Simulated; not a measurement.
## The (100) face of bcc V (8-atom slab): surface electronic structure

Aim: the bands that angle-resolved photoemission would see on the (100) face of bcc V (8-atom slab), and the vacuum level.

Program: an electronic-structure code. Level of theory: DFT, PBEsol, plane-wave PAW, scalar-relativistic; PAW set soft_1. Results are calculated unless marked as measured.

### 1. Starting point

The cell holds 8 atoms: 8 V. Its edges and angles: a = 3.029 Å, b = 3.029 Å, c = 24.600 Å, α = 90.0°, β = 90.0°, γ = 90.0°. It derives from V. How the cell was made: stoichiometric; both faces alike. Regions: L1, 1 atom (1 V); L2, 1 atom (1 V); L3, 1 atom (1 V); mid, 2 atoms (2 V); rest, 3 atoms (3 V). Vacuum lies along c.

### 2. Relaxation

Levels and vacuum steps follow bond lengths, so the atoms are relaxed first. 2 atoms are held to stand for the bulk.

The input, input.yaml:

```yaml
crystal:
  lattice:
    - [3.0287, 0.0, 0.0]
    - [0.0, 3.0287, 0.0]
    - [0.0, 0.0, 24.60045]
  atoms:
    - { symbol: V, position: [1.0, 1.0, 0.71545236], spin: 2.0 }
    - { symbol: V, position: [0.5, 0.5, 0.653894543], spin: 2.0 }
    - { symbol: V, position: [1.0, 1.0, 0.592336726], spin: 2.0 }
    - { symbol: V, position: [0.5, 0.5, 0.530778909], spin: 2.0 }
    - { symbol: V, position: [1.0, 1.0, 0.469221091], spin: 2.0 }
    - { symbol: V, position: [0.5, 0.5, 0.407663274], spin: 2.0 }
    - { symbol: V, position: [1.0, 1.0, 0.346105457], spin: 2.0 }
    - { symbol: V, position: [0.5, 0.5, 0.28454764], spin: 2.0 }
magnetization:
  spin_polarized: true
kpoints:
  mp_grid: { grid: [10, 10, 1] }
scf:
  occupations: { method: fermi_dirac, width: 0.05 }
  n_extra_bands: 8
hamiltonian:
  xc: pbesol
  pseudopotentials: { kind: paw, paw: { folder: soft_1 }, xc_functional: pbe }
output:
  forces: true
  write_potential: true
  volumetric_format: []
relax:
  f_tol: 0.03
  max_steps: 45
  constraints: [{ sites: [3, 4] }]
```

On the command line:

```console
dft run input.yaml --threads 8 --pin off --max-ram 22528MiB --backend cpu --events-out ev --progress --plain --runs-dir out
```

Numbers of over 12 decimals in the logs are rounded to 6 here.

What it wrote:

```text
Warning: the band count 60 (scf.n_extra_bands) hosts the net moment |M| = 16.0000 μB (N_el = 104) but caps the reachable moment at 2·n_bands − N_el = 16.0000 μB, below the 72 bands that the automatic rule leaves for it — a moment growing past the seed, or the majority channel's smearing tail, pins there with fewer empty majority states than that count leaves; raise or omit scf.n_extra_bands unless the cap is intended
scf.n_extra_bands = 8 over 52 filled bands (N_el = 104.0): the run solves 60 bands
Engine: dft, x86_64-unknown-linux-gnu
Pseudopotentials: kind: paw
Pseudopotential: V, paw, valence charge 13, recommended cutoff 420 eV (normal), soft_1/V.paw
Functional definition: PBEsol
  exchange = pbesol_x
  correlation = pbesol_c
Crystal: 8 atoms, lattice volume = 225.661 Å³
Basis set: ecut = 420 eV, 4355 PW (Γ), exchange–correlation on 48×48×360 points (8 copies of the dense FFT grid, shifted against one another)
Bands: 60, of which v1, the nominal top of the filled ones, is band 52 counted from 1 (51 counted from 0)
Symmetry: 16 space group operations
Space group: P4/nmm (ITA 129), of the structure as read, at distance tolerance 6.1e-5 Å
Magnetic group: BNS 129.411 (UNI 1071), of the structure as read, at distance tolerance 6.1e-5 Å
k-points: 21 of 100
Non-local potential: V, projectors of the file, l = 0: 3, l = 1: 2, l = 2: 3, l = 3: 1
PAW form: soft (Blöchl's): semilocal exchange-correlation on the pseudo side does not see the compensation charge
PAW frozen core: V, regenerated for the run's functional, and the local potential with it (the file was generated under x = pbe(κ = 0.804, μ = 0.219515), c = pbe(β = 0.066725))
PAW one-centre angular grid: V, 590 points (default); XC on 64 Gauss nodes
Initial density: superposition of atomic densities (neutral atoms: chi_scale 0, normalization atom)
Starting moments: Σ|m| = 16 μB on 8 of 8 sites
Initial wavefunctions: pseudopotential atomic-orbital guess
Functional: x = pbesol(κ = 0.804, μ = 0.123457), c = pbesol(β = 0.046)
SCF iter   1: F=—  HF=-23072.864013 eV  |F-HF|=—  |Δ(HF+E_count)|=         —  Δρ=8.16e-2 (↑8.16e-2 ↓4.14e-2)  dr2=1.13e2  dr2_m=5.65e0  M=8.248 μB ∫|m|=8.255 μB  β_m=0.30  ethr=3.10e-3  ⟨swp⟩=6.0  Hψ=11210  notcnv=0
Mixer restart at iter 1: flushing history
preconditioner: auto → LDOS  [metal: Δε(μ)=0.023 eV  Ē_g=4.060 eV  σ=0.050 eV  W_gap=0.12  n_scr=54 (ndim 8)  ℏωp=15.6 eV  f_vac=0.424  D(μ)=7.54/eV (n_scr^D=62)]
spin=Collinear: LDOS preconditioning applied to the charge; magnetization (m = ρ↑ − ρ↓) channel mixes plain (no charge-response kernel on spin).
SCF iter   2: F=—  HF=-23073.581548 eV  |F-HF|=—  |Δ(HF+E_count)|=   7.18e-1  Δρ=5.28e-2 (↑5.28e-2 ↓3.16e-2)  dr2=4.40e0  dr2_m=3.19e0  M=8.379 μB ∫|m|=8.383 μB  β_m=0.36  ethr=3.10e-3  ⟨swp⟩=3.9  Hψ=6167  notcnv=1
SCF iter   3: F=—  HF=-23075.326422 eV  |F-HF|=—  |Δ(HF+E_count)|=    1.74e0  Δρ=2.86e-2 (↑2.86e-2 ↓2.52e-2)  dr2=6.35e-1  dr2_m=1.38e0  M=8.256 μB ∫|m|=8.259 μB  β_m=0.55  ethr=3.10e-3  ⟨swp⟩=2.6  Hψ=4358  notcnv=0
SCF iter   4: F=—  HF=-23077.264408 eV  |F-HF|=—  |Δ(HF+E_count)|=    1.94e0  Δρ=2.04e-2 (↑2.04e-2 ↓1.46e-2)  dr2=6.02e-1  dr2_m=5.53e-1  M=6.839 μB ∫|m|=6.851 μB  β_m=0.70  ethr=6.11e-4  ⟨swp⟩=4.5  Hψ=5241  notcnv=0
SCF iter   5: F=—  HF=-23078.124910 eV  |F-HF|=—  |Δ(HF+E_count)|=   8.61e-1  Δρ=1.03e-2 (↑1.03e-2 ↓8.07e-3)  dr2=1.91e-1  dr2_m=1.43e-1  M=5.217 μB ∫|m|=5.261 μB  β_m=0.76  ethr=5.78e-4  ⟨swp⟩=3.6  Hψ=4473  notcnv=0  defer=3
SCF iter   6: F=—  HF=-23078.559585 eV  |F-HF|=—  |Δ(HF+E_count)|=         —  Δρ=1.24e-2 (↑1.23e-2 ↓1.24e-2)  dr2=1.23e-1  dr2_m=2.94e-1  M=2.552 μB ∫|m|=2.931 μB  β_m=0.76  ethr=1.83e-4  ⟨swp⟩=3.9  Hψ=5560  notcnv=0  defer=2
SCF iter   7: F=—  HF=-23078.596075 eV  |F-HF|=—  |Δ(HF+E_count)|=   3.65e-2  Δρ=4.93e-3 (↑4.93e-3 ↓3.50e-3)  dr2=2.66e-1  dr2_m=2.66e-2  M=1.280 μB ∫|m|=3.001 μB  β_m=0.80  ethr=1.18e-4  ⟨swp⟩=3.3  Hψ=4331  notcnv=0
SCF iter   8: F=—  HF=-23078.624409 eV  |F-HF|=—  |Δ(HF+E_count)|=   2.83e-2  Δρ=2.31e-3 (↑2.03e-3 ↓2.31e-3)  dr2=8.08e-3  dr2_m=8.31e-3  M=1.151 μB ∫|m|=2.708 μB  β_m=0.87  ethr=1.18e-4  ⟨swp⟩=2.5  Hψ=3988  notcnv=0  defer=1
SCF iter   9: F=—  HF=-23078.629494 eV  |F-HF|=—  |Δ(HF+E_count)|=   5.09e-3  Δρ=2.22e-3 (↑2.22e-3 ↓1.80e-3)  dr2=4.61e-3  dr2_m=8.16e-3  M=0.978 μB ∫|m|=2.559 μB  β_m=0.94  ethr=7.77e-6  ⟨swp⟩=3.6  Hψ=5491  notcnv=0
SCF iter  10: F=—  HF=-23078.631623 eV  |F-HF|=—  |Δ(HF+E_count)|=   2.13e-3  Δρ=2.03e-3 (↑2.03e-3 ↓1.19e-3)  dr2=7.61e-3  dr2_m=4.51e-3  M=0.595 μB ∫|m|=2.430 μB  β_m=0.95  ethr=4.43e-6  ⟨swp⟩=2.7  Hψ=5063  notcnv=0
SCF iter  11: F=—  HF=-23078.631477 eV  |F-HF|=—  |Δ(HF+E_count)|=   1.46e-4  Δρ=1.25e-3 (↑1.25e-3 ↓1.22e-3)  dr2=1.96e-3  dr2_m=2.76e-3  M=0.558 μB ∫|m|=2.227 μB  β_m=0.82  ethr=4.43e-6  ⟨swp⟩=2.3  Hψ=4714  notcnv=0
SCF iter  12: F=—  HF=-23078.632843 eV  |F-HF|=—  |Δ(HF+E_count)|=   1.37e-3  Δρ=1.03e-3 (↑4.35e-4 ↓1.03e-3)  dr2=3.32e-3  dr2_m=8.45e-4  M=0.496 μB ∫|m|=1.845 μB  β_m=0.39  ethr=1.88e-6  ⟨swp⟩=3.3  Hψ=5717  notcnv=0
SCF iter  13: F=—  HF=-23078.633419 eV  |F-HF|=—  |Δ(HF+E_count)|=   5.76e-4  Δρ=7.55e-4 (↑6.04e-4 ↓7.55e-4)  dr2=3.87e-4  dr2_m=9.39e-4  M=0.378 μB ∫|m|=1.585 μB  β_m=0.94  ethr=1.88e-6  ⟨swp⟩=3.4  Hψ=5225  notcnv=0  defer=1
SCF iter  14: F=—  HF=-23078.634040 eV  |F-HF|=—  |Δ(HF+E_count)|=   6.21e-4  Δρ=5.74e-4 (↑4.97e-4 ↓5.74e-4)  dr2=4.79e-4  dr2_m=5.51e-4  M=0.223 μB ∫|m|=1.133 μB  β_m=0.97  ethr=3.72e-7  ⟨swp⟩=4.2  Hψ=6362  notcnv=0
SCF iter  15: F=—  HF=-23078.634349 eV  |F-HF|=—  |Δ(HF+E_count)|=   3.09e-4  Δρ=3.32e-4 (↑3.32e-4 ↓2.33e-4)  dr2=1.00e-3  dr2_m=4.36e-5  M=0.252 μB ∫|m|=0.914 μB  β_m=0.85  ethr=3.72e-7  ⟨swp⟩=3.2  Hψ=5447  notcnv=0
SCF iter  16: F=—  HF=-23078.634313 eV  |F-HF|=—  |Δ(HF+E_count)|=   3.65e-5  Δρ=1.99e-4 (↑7.01e-5 ↓1.99e-4)  dr2=1.92e-4  dr2_m=2.09e-5  M=0.238 μB ∫|m|=0.859 μB  β_m=0.92  ethr=3.72e-7  ⟨swp⟩=2.7  Hψ=5067  notcnv=0
SCF iter  17: F=—  HF=-23078.634292 eV  |F-HF|=—  |Δ(HF+E_count)|=   2.04e-5  Δρ=2.05e-4 (↑2.05e-4 ↓1.26e-4)  dr2=2.95e-4  dr2_m=6.47e-6  M=0.238 μB ∫|m|=0.863 μB  β_m=0.72  ethr=1.84e-7  ⟨swp⟩=3.2  Hψ=5179  notcnv=0
SCF iter  18: F=—  HF=-23078.634350 eV  |F-HF|=—  |Δ(HF+E_count)|=   5.80e-5  Δρ=5.29e-5 (↑4.73e-5 ↓5.29e-5)  dr2=7.91e-6  dr2_m=3.55e-6  M=0.239 μB ∫|m|=0.849 μB  β_m=0.81  ethr=1.84e-7  ⟨swp⟩=2.0  Hψ=3358  notcnv=0
SCF iter  19: F=—  HF=-23078.634356 eV  |F-HF|=—  |Δ(HF+E_count)|=   5.27e-6  Δρ=3.76e-5 (↑3.76e-5 ↓2.13e-5)  dr2=2.68e-6  dr2_m=1.52e-6  M=0.233 μB ∫|m|=0.828 μB  β_m=0.90  ethr=7.60e-9  ⟨swp⟩=3.2  Hψ=5332  notcnv=0
[...]
preconditioner: auto → LDOS  [metal: Δε(μ)=0.022 eV  Ē_g=2.513 eV  σ=0.050 eV  W_gap=0.11  n_scr=54 (ndim 8)  ℏωp=15.6 eV  f_vac=0.471  D(μ)=10.23/eV (n_scr^D=82)]
spin=Collinear: LDOS preconditioning applied to the charge; magnetization (m = ρ↑ − ρ↓) channel mixes plain (no charge-response kernel on spin).
SCF iter   2: F=—  HF=-23079.227323 eV  |F-HF|=—  |Δ(HF+E_count)|=   2.93e-3  Δρ=1.18e-3 (↑1.18e-3 ↓1.10e-3)  dr2=6.07e-3  dr2_m=2.49e-3  M=0.002 μB ∫|m|=0.013 μB  β_m=0.55  ethr=1.85e-5  ⟨swp⟩=1.1  Hψ=3366  notcnv=0
SCF iter   3: F=—  HF=-23079.229033 eV  |F-HF|=—  |Δ(HF+E_count)|=   1.71e-3  Δρ=3.57e-4 (↑3.51e-4 ↓3.57e-4)  dr2=7.18e-4  dr2_m=1.24e-4  M=0.002 μB ∫|m|=0.005 μB  β_m=0.51  ethr=5.84e-6  ⟨swp⟩=2.0  Hψ=3106  notcnv=0
SCF iter   4: F=—  HF=-23079.229306 eV  |F-HF|=—  |Δ(HF+E_count)|=   2.72e-4  Δρ=1.16e-4 (↑1.13e-4 ↓1.16e-4)  dr2=6.31e-5  dr2_m=1.77e-5  M=0.001 μB ∫|m|=0.004 μB  β_m=0.56  ethr=6.90e-7  ⟨swp⟩=3.0  Hψ=3694  notcnv=0
SCF iter   5: F=—  HF=-23079.229334 eV  |F-HF|=—  |Δ(HF+E_count)|=   2.85e-5  Δρ=3.74e-5 (↑3.74e-5 ↓3.46e-5)  dr2=1.03e-5  dr2_m=1.34e-6  M=0.001 μB ∫|m|=0.003 μB  β_m=0.53  ethr=6.07e-8  ⟨swp⟩=2.9  Hψ=3989  notcnv=0
SCF iter   6: F=—  HF=-23079.229338 eV  |F-HF|=—  |Δ(HF+E_count)|=   4.08e-6  Δρ=8.79e-6 (↑5.31e-6 ↓8.79e-6)  dr2=2.60e-7  dr2_m=5.97e-8  M=0.001 μB ∫|m|=0.002 μB  β_m=0.56  ethr=9.91e-9  ⟨swp⟩=2.1  Hψ=3501  notcnv=0
SCF iter   7: F=—  HF=-23079.229338 eV  |F-HF|=—  |Δ(HF+E_count)|=   2.03e-7  Δρ=4.25e-6 (↑4.06e-6 ↓4.25e-6)  dr2=3.74e-8  dr2_m=3.00e-8  M=0.001 μB ∫|m|=0.002 μB  β_m=0.78  ethr=2.50e-10  ⟨swp⟩=3.0  Hψ=4346  notcnv=0
iter 8 did not close the SCF: its close was put off for a magnetic moment that had not settled (scf_convergence_deferred on its scf_iter line)
SCF iter   8: F=-23079.229339 eV  HF=-23079.229339 eV  |F-HF|=3.77e-8  |Δ(HF+E_count)|=   1.37e-7  Δρ=3.33e-6 (↑2.16e-6 ↓3.33e-6)  dr2=4.66e-8  dr2_m=7.51e-9  M=0.000 μB ∫|m|=0.001 μB  β_m=0.86  ethr=3.60e-11  ⟨swp⟩=7.6  Hψ=17715  notcnv=0
iter 9 did not close the SCF: its close was put off for a magnetic moment that had not settled (scf_convergence_deferred on its scf_iter line)
SCF iter   9: F=-23079.229339 eV  HF=-23079.229339 eV  |F-HF|=1.67e-8  |Δ(HF+E_count)|=   1.32e-8  Δρ=2.06e-6 (↑2.06e-6 ↓1.40e-6)  dr2=1.94e-8  dr2_m=3.21e-9  M=0.000 μB ∫|m|=0.001 μB  β_m=0.93  ethr=3.60e-11  ⟨swp⟩=7.3  Hψ=16832  notcnv=0
iter 10 did not close the SCF: its close was put off for a magnetic moment that had not settled (scf_convergence_deferred on its scf_iter line)
SCF iter  10: F=-23079.229339 eV  HF=-23079.229339 eV  |F-HF|=3.75e-8  |Δ(HF+E_count)|=   8.02e-9  Δρ=2.26e-6 (↑2.26e-6 ↓1.70e-6)  dr2=3.93e-8  dr2_m=8.94e-10  M=-0.000 μB ∫|m|=0.000 μB  β_m=0.84  ethr=1.86e-11  ⟨swp⟩=7.2  Hψ=16249  notcnv=0
iter 11 did not close the SCF: its close was put off for a magnetic moment that had not settled (scf_convergence_deferred on its scf_iter line)
SCF iter  11: F=-23079.229339 eV  HF=-23079.229339 eV  |F-HF|=1.00e-8  |Δ(HF+E_count)|=   3.34e-9  Δρ=1.00e-6 (↑1.00e-6 ↓7.75e-7)  dr2=1.00e-8  dr2_m=2.99e-10  M=-0.000 μB ∫|m|=0.000 μB  β_m=0.90  ethr=1.86e-11  ⟨swp⟩=6.7  Hψ=15643  notcnv=0
SCF iter  12: F=-23079.229339 eV  HF=-23079.229339 eV  |F-HF|=1.50e-9  |Δ(HF+E_count)|=  6.11e-10  Δρ=3.99e-7 (↑3.99e-7 ↓3.08e-7)  dr2=1.78e-9  dr2_m=4.07e-11  M=-0.000 μB ∫|m|=0.000 μB  ethr=9.63e-12  ⟨swp⟩=6.2  Hψ=14111  notcnv=0
the starting moments were not kept: the SCF closed with an absolute magnetisation of 4.5e-5 μB, where they sum to 16 μB in size (8 sites). That is at most 0.1 of that sum. Measured as dr2_m measures the in/out step, that magnetisation stands 1.8e-10 eV from none, at or under the dr2_threshold of 1.0e-7 eV: it is no larger than a step whose dr2_m would equal this threshold.
SCF 4 converged in 12 iterations: F = -23079.229339 eV  dr2 = 1.78e-9
relax step   4: F+E_penalty+E_count = -23079.22933856 eV  Δ(F+E_penalty+E_count) = -1.575e-3 eV  max|allowed force component| = 2.756e-2 eV/Å  Δτ_max = 0.0112 Å  (12 SCF iters, accepted)
NSCF: frozen V_eff on 21 k-points
the band table was solved once a step of the walk had ended and its energy, with any forces and stress, was formed, with the checks that follow a solve (11258 applications of the Hamiltonian). They found nothing against the state; the energy, forces and stress were not computed again (output.eigenvalues in the input reference)
WARN: The output density's exchange-correlation potential varies sharply where the density is thin. Do not read a vacuum level from v_tot or v_xc, or from such a field of the output density. On a cell that repeats whose density bears no net charge and no dipole along the vacuum's axis use v_es (v_loc + v_h of the components); under efield.dipole_correction with no amplitude use v_es + v_field, which holds any externa [...]
SCF converged after 12 iterations
Magnetization: -0.0000 μB (52.0000 up, 52.0000 down)
Absolute magnetization: 0.0000 μB (∫|ρ↑−ρ↓|, with the PAW one-centre terms)
Spin contamination: 0.0000 ħ² per cell (⟨S²⟩ above its minimum at these occupations)
Per-site moments (μB) at R_I (Å): [(5.465116760711481e-6, 1.019722), (-6.404705120873475e-7, 1.019722), (-7.247323970003211e-6, 1.067126), (-4.066333552122734e-6, 1.067126), (-4.0663335521530556e-6, 1.067126), (-7.2473239699829115e-6, 1.067126), (-6.404705121241971e-7, 1.019722), (5.465116760717072e-6, 1.019722)]
Free energy (F): -23079.229339 eV
Harris-Foulkes:  -23079.229339 eV  (|F-HF|=1.50e-9)
Internal energy: -23079.143957 eV  (E = F + TS)
E sigma→0 (E₀):  -23079.186648 eV
Entropy (-TS):   -0.085381 eV (-10.673 meV/atom)
Fermi energy:    6.028807 eV
--- Per-component energies (eV) ---
  E_band       = -2247.457715
  E_kinetic    = 2361.869285
  E_local      = -133153.998151  (includes V_loc(G=0)·N_el)
  E_nonlocal   = 668.513574
  E_hartree    = 65363.572976
  E_xc         = -911.386967
  E_vxc        = -1157.656698  (∫ρ·V_xc dr)
  E_paw        = -8791.593918  (= ΣΔE_a)
  E_vpaw       = -1693.336546  (= ΣTr[D̂ρ^β])
  E_aug_tail   = 0.007791  (compensation charges beyond the density's cutoff)
  E_ewald      = 51382.674018
  E_core_change = 1.197435  (= ΣΔE_core)
  E_smearing   = -0.085381  (= −TS)
  E_closure    = -0.000000  (closes the sum)
  Σ components = -23079.229339   (vs F -23079.229339, Δ=0.00e0)
--- Forces (eV/Å), atoms counted from 1 ---
  atom   1  V     -0.00000000     0.00000000    -0.01689162
  atom   2  V     -0.00000000     0.00000000     0.02756372
  atom   3  V      0.00000000     0.00000000     0.00293289
  atom   4  V     -0.00000000     0.00000000    -0.63701801
  atom   5  V      0.00000000     0.00000000     0.63701801
  atom   6  V     -0.00000000     0.00000000    -0.00293289
  atom   7  V     -0.00000000     0.00000000    -0.02756372
  atom   8  V      0.00000000     0.00000000     0.01689162
  max |Σ_I F_I| component: 1.39e-16 eV/Å
--- Band table (eV; the first three rows and the last of 42) ---
  k-point 0 ↑: bands = [... 48 lower, 6.1559, 6.4059, 6.4059, 6.4093, 6.4093, 6.5413, 6.5413, 6.5662, ... 4 higher]
  k-point 1 ↑: bands = [... 48 lower, 6.0630, 6.1557, 6.1847, 6.3796, 6.4581, 6.4673, 6.6514, 6.7373, ... 4 higher]
  k-point 2 ↑: bands = [... 48 lower, 5.6908, 5.8871, 5.9679, 6.1225, 6.3855, 6.4295, 6.5544, 6.9079, ... 4 higher]
  k-point 20 ↓: bands = [... 48 lower, 5.2366, 5.2366, 5.5882, 5.5882, 6.5245, 6.5245, 7.5208, 7.5208, ... 4 higher]
--- Relaxed structure (4 steps of the walk, 4 accepted, 0 SCFs on fresh bases) ---
  F+E_penalty+E_count = -23079.22933856 eV   max|allowed force component| = 2.756e-2 eV/Å
  atoms:
    - { symbol: V, position: [1.0, 1.0, 0.699764] }
    - { symbol: V, position: [0.5, 0.5, 0.649574] }
    - { symbol: V, position: [1.0, 1.0, 0.589769] }
    - { symbol: V, position: [0.5, 0.5, 0.530778909] }
    - { symbol: V, position: [1.0, 1.0, 0.469221] }
    - { symbol: V, position: [0.5, 0.5, 0.410231] }
    - { symbol: V, position: [1.0, 1.0, 0.350426] }
    - { symbol: V, position: [0.5, 0.5, 0.300236] }
```

It took 65 s on 8 threads of Intel Xeon at 2.70GHz, shared host; peak memory 1.3 GiB; 7 min of CPU time.

Relaxation path:

| step | energy less that of the first step (eV) | largest force component (eV/Å) |
| --- | --- | --- |
| 1 | 0.0000 | 1.6053 |
| 2 | -0.4658 | 0.7679 |
| 3 | -0.5934 | 0.1144 |
| 4 | -0.5950 | 0.0276 |

Forces are held to the 16 operations that the run works with; a distortion that breaks them can't arise in this run.

The atoms that moved most (Å):

| atom | dx | dy | dz | length |
| --- | --- | --- | --- | --- |
| V8 | 0.000 | 0.000 | 0.386 | 0.386 |
| V1 | 0.000 | 0.000 | -0.386 | 0.386 |
| V7 | 0.000 | 0.000 | 0.106 | 0.106 |
| V2 | 0.000 | 0.000 | -0.106 | 0.106 |
| V6 | 0.000 | 0.000 | 0.063 | 0.063 |
| V3 | 0.000 | 0.000 | -0.063 | 0.063 |

Numbers from this step:

| Property | Result |
| --- | --- |
| free energy | -23079.2293 eV |
| energy at zero smearing | -23079.1866 eV |
| smearing term TS | 0.08538 eV |
| Fermi energy | 6.029 eV |
| symmetry operations | 16 |
| work function, upper face | 3.772 eV |
| work function, lower face | 3.772 eV |

The relaxation ends 74 meV an atom lower, with a largest force component of 0.028 eV/Å on the free atoms. The starting moments have collapsed: the run ends non-magnetic.

[end of part 1 of 3]

[Logs are printed without paths, hosts, clocks, repeated set-up lines and the standing remarks that a program may print on its own settings, such as how far it seeks lower states.]

[Hosts, paths, dates, database ids (printed as entryN), source tags and the programs' standing remarks are cut or masked in the printed files.]

[Maps of the electrostatic potential energy from the program leave out the sawtooth potential of an applied field or a dipole correction, so their vacuum need not be flat; work functions include it.]
